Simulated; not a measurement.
# V_La in LiLaO2 (P2_1/c), charge +1, part 3 of 3

Wanted: the geometry of V_La at charge +1 in LiLaO2 (P2_1/c), and the states that it brings. We take a cell of 64 host atoms with 1 La taken out.

Plane-wave PAW DFT, PBEsol and r2SCAN; relaxation and single points of a defect supercell at fixed charge in a uniform background.

So far. Step 2 (Geometry, PBEsol): After 80 cycles the residual stands at 0.47, against 1.5 at cycle 41 and a least value of 0.14. The cap of 80 cycles in the input ended the loop.

### 4. Levels and charges at this geometry

Level of this step: plane-wave PAW DFT, PBEsol; single point of a charged defect supercell on the structure relaxed with PBEsol.

Defect states can disperse in a cell of this size, so the energy is taken again at a 2×2×2 shifted mesh, on the relaxed structure. This run also reports how far each state near the gap is spread.

The sampling is now a 2×2×2 shifted mesh.

Input file qp1.point/input.yaml:

```yaml
crystal:
  checkpoint: "../qp1.relax_smeared.run"
  host: checkpoint
total_charge: 1
basis:
  ecutwfc: 420
  xc_grid: 2
hamiltonian:
  xc: pbesol
kpoints:
  mp_grid: { grid: [2, 2, 2], shift: [0.5, 0.5, 0.5] }
scf:
  occupations: { method: fermi_dirac, width: 0.01 }
  max_iter: 80
output:
  forces: true
  eigenvalues: true
  charged_corrections:
    epsilon: [4.5, 4.58, 4.51]
    static_epsilon: [[20.94, 0.0, 1.74], [0.0, 19.87, 0.0], [1.74, 0.0, 23.55]]
    defect_position: [0.313469, 0.497877, 0.614032]
  eigenstates: { localisation: true }
  populations: true
  band_densities: [{ bands: [v1, v1] }, { bands: [c1, c1] }]
  write_density: true
  write_potential: true
  volumetric_format: npy
checkpoint:
  read: "../qp1.relax_smeared.run"
  write: "../qp1.point.run"
  compress: false
  write_wavefunctions: false
  write_every: 100000
```

Started as:

```
> dft run input.yaml --threads 4 --pin off --max-ram 14131MiB --backend cpu --events-out ev --progress --plain --runs-dir out
```

Numbers of over 12 decimals in the logs are rounded to 6 here.

What it wrote:

```text
[...]
crystal.checkpoint: the structure is that of <dir>, a `relax` run, at its step 15: its result, under pbesol at a charge of 1 e; 63 atoms read, 0 with a starting moment; crystal.structure_sha256 for this input is
La: projections on atomic orbitals take those of the free atom [Kr 4d10] 4f0 5s2 5p6 5d1 6s2, of charge +0.00 (hamiltonian.pseudopotentials.projection_atoms); the dataset's partial waves leave at most 1.9e-5 of an orbital's norm unspanned inside its sphere
[...]
Crystal: 63 atoms, lattice volume = 819.245 Å³
Basis set: ecut = 420 eV, 16015 PW (Γ), exchange–correlation on 150×128×150 points (8 copies of the dense FFT grid, shifted against one another)
Bands: 265, of which v1, the nominal top of the filled ones, is band 202 counted from 1 (201 counted from 0)
Symmetry: 1 space group operations
[...]
k-points: 4 of 8 (time reversal used)
[...]
Stability of the state it starts from, as read at its close in the unpolarized treatment: not read negative (Ritz values of 1 − χ₀K, real part plus size of imaginary part, from 1.1 to 1.2, by its mixing steps under no symmetry)
[...]
iter 1 solved again at ethr=3.33e-5 eV; its pass at ethr=3.10e-3 eV (dr2=1.35e-1 eV) is discarded
[...]
SCF iter  14: F=-113711.600356 eV  HF=-113711.600356 eV  |F-HF|=5.76e-8  |Δ(HF+E_count)|=   1.06e-8  Δρ=2.20e-6  dr2=6.37e-8  ethr=2.48e-11  ⟨swp⟩=22.2  Hψ=8404  notcnv=0
SCF 1 converged in 14 iterations: F = -113711.600356 eV  dr2 = 6.37e-8
[...]
SCF converged after 14 iterations
Free energy (F): -113711.600356 eV
[...]
Internal energy: -113711.579886 eV  (E = F + TS)
E sigma→0 (E₀):  -113711.590121 eV
Entropy (-TS):   -0.020470 eV (-0.325 meV/atom)
Fermi energy:    7.779027 eV
[...]
--- Forces (eV/Å), atoms counted from 1 ---
  atom   1  Li     0.00627873     0.01467654     0.00457496
  atom   2  Li     0.00799583    -0.01132687    -0.01908951
  [... 4 atoms left out ...]
  atom   7  Li    -0.02323123     0.00821522    -0.01175002
  [... 4 atoms left out ...]
  atom  12  Li    -0.01681596    -0.00150310     0.00106791
  [... 20 atoms left out ...]
  atom  33  O     -0.03015389     0.05676669     0.04579300
  [... 5 atoms left out ...]
  atom  39  O     -0.02544660     0.00597840    -0.03290577
  atom  40  O     -0.00844036     0.03011201     0.02000505
  [... 4 atoms left out ...]
  atom  45  O     -0.05275268     0.04211830    -0.01064552
  [... 2 atoms left out ...]
  atom  48  O     -0.00571339     0.02892713    -0.00416939
  [... 7 atoms left out ...]
  atom  56  O      0.00671142    -0.00914816    -0.00382291
  [... 3 atoms left out ...]
  atom  60  O      0.00797365     0.01157037    -0.07150534
  [... 3 atoms left out ...]
  max |Σ_I F_I| component: 6.45e-5 eV/Å
--- Charged-cell corrections in eV (Makov–Payne, q = +1.000 e, ε = [4.500, 4.580, 4.510] of the electrons, [[20.940, 0.000, 1.740], [0.000, 19.870, 0.000], [1.740, 0.000, 23.550]] with the ions) ---
[...]
F Makov-Payne    = n/a  (the rows are of the electrons' constant alone; dft place-levels tells what screens the charge)
[...]
--- Band table (eV) ---
[...]
[... further k-points left out ...]
--- Löwdin populations: 63 sites ---
  site symbol       q [e]
     0     Li      2.2518
     1     Li      2.2470
  [... 4 atoms left out ...]
     6     Li      2.2309
  [... 4 atoms left out ...]
    11     Li      2.2576
  [... 20 atoms left out ...]
    32      O      6.6519
  [... 5 atoms left out ...]
    38      O      6.6674
    39      O      6.6392
  [... 4 atoms left out ...]
    44      O      6.6435
  [... 2 atoms left out ...]
    47      O      6.7699
  [... 7 atoms left out ...]
    55      O      6.8114
  [... 3 atoms left out ...]
    59      O      6.6960
  [... 3 atoms left out ...]
  spilling = 0.004321 (of n_electrons = 404.000000)
--- Band densities, each state counted as filled ---
  window                                       electrons  max residual (eV)  cut levels
  bands: [v1, v1]                               2.000000             4.4e-9           0
  bands: [c1, c1]                               2.000000             1.1e-7           0
```

Run time: 89 s. Hardware: 4 threads of Arm Neoverse V1, shared host; peak memory 4.1 GiB.

Under PBEsol at a 2×2×2 shifted mesh the largest force component on this structure is 0.12 eV/Å, so it isn't at rest in these settings.

States next to the filling edge at the first k-point, on the run's own zero (eigenstates.tsv). The participation number counts the atoms that a state is spread over, of 63; bands count from 0.

| spin | band | energy (eV) | occupation | participation | largest share on | share |
| --- | --- | --- | --- | --- | --- | --- |
| both | 196 | 7.589 | 2.00 | 31.6 | O50 | 0.06 |
| both | 197 | 7.613 | 2.00 | 33.7 | O38 | 0.06 |
| both | 198 | 7.679 | 2.00 | 26.4 | O48 | 0.10 |
| both | 199 | 7.705 | 2.00 | 31.7 | O62 | 0.07 |
| both | 200 | 7.722 | 1.99 | 25.7 | O45 | 0.09 |
| both | 201 | 7.747 | 1.92 | 23.8 | O60 | 0.09 |
| both | 202 | 7.818 | 0.04 | 29.5 | O45 | 0.08 |
| both | 203 | 7.858 | 0.00 | 29.0 | O61 | 0.08 |
| both | 204 | 12.134 | 0.00 | 35.4 | La17 | 0.07 |
| both | 205 | 12.177 | 0.00 | 33.2 | La19 | 0.06 |
| both | 206 | 12.244 | 0.00 | 31.7 | La26 | 0.07 |

Löwdin populations of the atoms near the centre, and their excess over far atoms of the same element, which can also hold differences between inequivalent host sites (the log counts sites from 0):

| atom | distance from the centre (Å) | electrons | excess |
| --- | --- | --- | --- |
| Li7 | 1.70 | 2.231 | -0.027 |
| O56 | 2.61 | 6.811 | 0.167 |
| O60 | 2.62 | 6.696 | 0.052 |
| Li1 | 2.63 | 2.252 | -0.006 |
| O45 | 2.68 | 6.643 | -0.001 |
| O39 | 2.68 | 6.667 | 0.023 |
| O40 | 2.69 | 6.639 | -0.005 |
| O33 | 2.78 | 6.652 | 0.008 |

Electrostatic potential energy in the ac plane at fractional y = 0.498, through the centre, with atoms of Li and La and O within 0.45 Å of it. With pseudopotentials it is smooth inside the atoms' cores, unlike the true potential.

Ten even steps from '0' (-32 eV) to '9' (14 eV), each cell a mean:
```
9998754357899999999999988899999
9987300016886589999999964699999
9974034017840169999999721699999
9862011158831589999999756999999
9874113689988988899999999999999
8887778899999744799999999999988
8999999999998434899999999998767
9866999999998668999999988998668
9524999999999999999999624899889
9768999999999999888998436999999
9999999999999999888999889999999
9999999999999999889988778899999
9999999999999999998763236899999
9999999999999999997400004799889
9999997459999999985016105884248
9999984369999999984001037961159
9999998899999999986323579986799
9999999999999988888778899988999
9999999999998778999899988656789
9999999989998678985479873101479
9999999536998889951169720320379
9999998448999999964698501411589
9999999889999999999998510015899
9999988888999999999998755578999
```
Columns run along a (11.0 Å; values clipped at the 3rd and 97th percentile), rows up along c (11.0 Å). Atoms in or near the plane, at fractional coordinates: Li at (0.44, 0.71), La at (0.82, 0.11), La at (0.19, 0.88), La at (0.69, 0.39), O at (0.63, 0.17), O at (0.38, 0.85), O at (0.88, 0.33), O at (0.74, 0.86).

Valence density in the ac plane at fractional y = 0.498, through the centre, with atoms of Li and La and O within 0.45 Å of it. It is the smooth field of the valence electrons, not physical close to the nuclei.

Values in e/Å³, 13 rows by 16 columns, each cell a mean:
```
0.0 0.1 0.7 1.2 0.8 0.2 0.7 0.5 0.1 0.0 0.0 0.3 1.0 0.5 0.1 0.0
0.1 0.6 1.6 1.5 0.9 1.0 3.6 1.2 0.1 0.0 0.1 1.0 2.6 0.6 0.1 0.1
0.1 0.5 1.1 0.8 0.2 0.5 0.7 0.4 0.1 0.0 0.1 0.3 0.4 0.1 0.1 0.1
0.2 0.4 0.3 0.1 0.0 0.0 0.2 2.1 0.3 0.1 0.0 0.1 0.2 0.2 0.1 0.2
0.9 1.9 0.5 0.0 0.0 0.0 0.0 0.1 0.1 0.1 0.1 1.0 1.9 0.4 0.1 0.1
0.5 0.5 0.1 0.0 0.0 0.0 0.0 0.1 0.1 0.1 0.2 1.1 0.9 0.1 0.0 0.1
0.1 0.0 0.0 0.0 0.1 0.0 0.0 0.0 0.1 0.1 0.3 0.7 0.5 0.1 0.1 0.1
0.1 0.0 0.1 0.7 0.8 0.2 0.0 0.1 0.1 0.4 1.4 1.6 1.0 0.4 1.4 0.9
0.1 0.1 0.4 1.7 0.9 0.1 0.0 0.1 0.1 0.7 1.5 1.3 0.5 0.9 2.8 0.8
0.1 0.1 0.1 0.2 0.1 0.1 0.1 0.1 0.1 0.2 0.4 0.2 0.1 0.3 0.4 0.1
0.1 0.0 0.1 0.3 0.7 0.3 0.1 0.2 0.2 1.4 1.2 0.3 0.7 1.3 0.9 0.2
0.1 0.0 0.2 1.1 1.7 0.3 0.1 0.1 0.5 2.2 1.0 0.6 1.5 1.5 1.0 0.1
0.0 0.0 0.1 0.5 0.3 0.1 0.1 0.1 0.2 0.2 0.1 0.4 1.1 0.9 0.2 0.0
```
Columns run along a (11.0 Å), rows up along c (11.0 Å). Atoms in or near the plane, at fractional coordinates: Li at (0.44, 0.71), La at (0.82, 0.11), La at (0.19, 0.88), La at (0.69, 0.39), O at (0.63, 0.17), O at (0.38, 0.85), O at (0.88, 0.33), O at (0.74, 0.86).

### 5. Single point on the relaxed structure, r2SCAN

r2SCAN on the same structure is run to see how far the result rests on the functional, though not on the errors that semilocal functionals share; the sampling changes too, to one point at (¼, ¼, ¼), so differences hold both changes. This run also reports how far each state near the gap is spread.

The sampling is now one point at (¼, ¼, ¼).

Input file qp1.r2scan/input.yaml:

```yaml
crystal:
  checkpoint: "../qp1.relax_smeared.run"
  host: checkpoint
total_charge: 1
basis:
  ecutwfc: 500
  xc_grid: 2
hamiltonian:
  xc: r2scan
kpoints:
  mp_grid: { grid: [1, 1, 1], shift: [0.25, 0.25, 0.25] }
scf:
  occupations: { method: fermi_dirac, width: 0.01 }
  max_iter: 80
output:
  forces: true
  eigenvalues: true
  charged_corrections:
    epsilon: [4.5, 4.58, 4.51]
    static_epsilon: [[20.94, 0.0, 1.74], [0.0, 19.87, 0.0], [1.74, 0.0, 23.55]]
    defect_position: [0.313469, 0.497877, 0.614032]
  eigenstates: { localisation: true }
  populations: true
checkpoint:
  write: "../qp1.r2scan.run"
  compress: false
  write_wavefunctions: false
  write_every: 100000
```

What it wrote:

```text
[...]
Crystal: 63 atoms, lattice volume = 819.245 Å³
Basis set: ecut = 500 eV, 20857 PW (Γ), exchange–correlation on 162×144×162 points (8 copies of the dense FFT grid, shifted against one another)
Bands: 265, of which v1, the nominal top of the filled ones, is band 202 counted from 1 (201 counted from 0)
Symmetry: 1 space group operations
[...]
k-points: 1
[...]
SCF iter   1: F=—  HF=-115551.321302 eV  |F-HF|=—  |Δ(HF+E_count)|=         —  Δρ=2.05e-2  dr2=4.28e0  dr2_τ=1.97e0  ethr=1.77e-3  ⟨swp⟩=7.0  Hψ=1004  notcnv=0  defer=49
[...]
SCF iter  11: F=-115552.916346 eV  HF=-115552.916346 eV  |F-HF|=6.60e-8  |Δ(HF+E_count)|=   5.10e-8  Δρ=2.18e-6  dr2=7.36e-8  dr2_τ=1.63e-9  ethr=2.48e-11  ⟨swp⟩=17.0  Hψ=1855  notcnv=0
SCF 1 converged in 11 iterations: F = -115552.916346 eV  dr2 = 7.36e-8
[...]
SCF converged after 11 iterations
[...]
atom  40  O     -0.19517290    -0.09111857     0.04088479
  [... 4 atoms left out ...]
  atom  45  O      0.09629463     0.07597207    -0.06132978
  [... 2 atoms left out ...]
  atom  48  O      0.05320770     0.07427090    -0.04713810
  [... 7 atoms left out ...]
  atom  56  O      0.13414454    -0.14515586     0.12856070
  [... 3 atoms left out ...]
  atom  60  O      0.10084447     0.08943258    -0.20059633
[...]
max |Σ_I F_I| component: 2.89e-3 eV/Å
[...]
--- Band table (eV) ---
[...]
--- Löwdin populations: 63 sites ---
  site symbol       q [e]
     0     Li      2.2399
     1     Li      2.2355
[...]
6     Li      2.2223
[...]
11     Li      2.2453
[...]
32      O      6.7124
[...]
38      O      6.7314
    39      O      6.6988
[...]
44      O      6.7025
  [... 2 atoms left out ...]
    47      O      6.8301
  [... 7 atoms left out ...]
    55      O      6.8665
  [... 3 atoms left out ...]
    59      O      6.7533
  [... 3 atoms left out ...]
  spilling = 0.004174 (of n_electrons = 404.000000)
[key lines of the parts left out:]
Free energy (F): -115552.916346 eV
Fermi energy:    7.642211 eV
```

The job ended after 38 s (4 threads; peak memory 2.2 GiB; 2.4 min of CPU time).

Under r2SCAN at one point at (¼, ¼, ¼) the largest force component on this structure is 0.20 eV/Å, so it isn't at rest in these settings.

Under r2SCAN at one point at (¼, ¼, ¼), the highest filled state is spread over 24 of 63 atoms, and the lowest empty one, 0.06 eV above it, is spread over 28 of 63 atoms.

From the caveats of place-levels on the PBEsol run of this state at a 2×2×2 shifted mesh, each cut to its opening words:

- charge +1: it parts from the run at its places by a charge that spreads by about 3 Å along one vector (1.3 Å or more is wide), by its potential at epsilon [4.5, 4.58, [...]
- charge +1: its sublattices stand up to 0.0575 Å off the host's, which by the two runs' forces adds about +0.01 eV to its energy against the host's, and moves the band [...]
- charge +1: its displacements don't fall off away from the defect: farther atoms stand 0.045 Å off the host's places

### 6. Results

```
charge                                                                     : +1
total moment                                                               : none, the run has no spin polarisation
energy over the lowest state of this charge, uncorrected                   : 0.07 eV
energy gained in the first finished relaxation of this state as set up     : 2.81 eV, from the randomly displaced start
largest displacement from the ideal sites (PBEsol)                         : 1.06 Å
atoms nearest to the centre (PBEsol)                                       : Li 1.70, O 2.61, O 2.62, Li 2.63, O 2.68, O 2.68, O 2.69 Å
states at the filling edge (PBEsol, 2×2×2 shifted mesh)                    : filled in part
highest filled state at the first k-point (r2SCAN, one point at (¼, ¼, ¼)) : spread over 24 of 63 atoms
lowest empty state at the first k-point (r2SCAN, one point at (¼, ¼, ¼))   : 0.06 eV above it, spread over 28 of 63 atoms
```

In words: At charge +1 the cell relaxes by 2.81 eV from its start (a figure that depends in part on that start) in its first finished relaxation; after the last one (PBEsol) atoms stand up to 1.06 Å from the ideal sites; at the first k-point (r2SCAN, one point at (¼, ¼, ¼)) the highest filled state is spread over 24 of 63 atoms and the lowest empty one lies 0.06 eV above it. place-levels (PBEsol) holds charge +1 at 2 μB (lowest) and 0 μB (0.06 eV over the lowest), and puts (+1/0) at 0.00 eV (with band filling) above the valence top, with a gap of 3.74 eV. Another run of this charge, with another spin or start, lies 0.07 eV lower under PBEsol at a 2×2×2 shifted mesh, a margin that sampling or further relaxation can turn. The energy fell by 2.814 eV from the randomly displaced start; against the sites as typed, Li7 ends farthest off, by 1.06 Å, once the mean shift is taken out. Under PBEsol at a 2×2×2 shifted mesh the largest force component on this structure is 0.12 eV/Å, so it isn't at rest in these settings. Under PBEsol at a 2×2×2 shifted mesh, some levels at the filling edge are filled in part, under a smearing of 0.01 eV. Fixed occupations did not converge here, and a width of 0.01 eV did. Limits (PBEsol results): PBEsol makes the gap too small and tends to spread out bound carriers; spin–orbit coupling, which can matter with heavy atoms, is left out; force components of up to 0.12 eV/Å remain in a run at the final settings.

[Logs are printed without paths, hosts, clocks, repeated set-up lines and the standing remarks that a program may print on its own settings, such as how far it seeks lower states.]

[Hosts, paths, dates, database ids (printed as entryN), source tags and the programs' standing remarks are cut or masked in the printed files.]

[A defect's name tells the site on which it was built; relaxed atoms can leave that site.]

[For some hosts the program warned that the k-mesh of the response run may be too coarse for force constants and the static dielectric constant; such warnings are not shown here.]
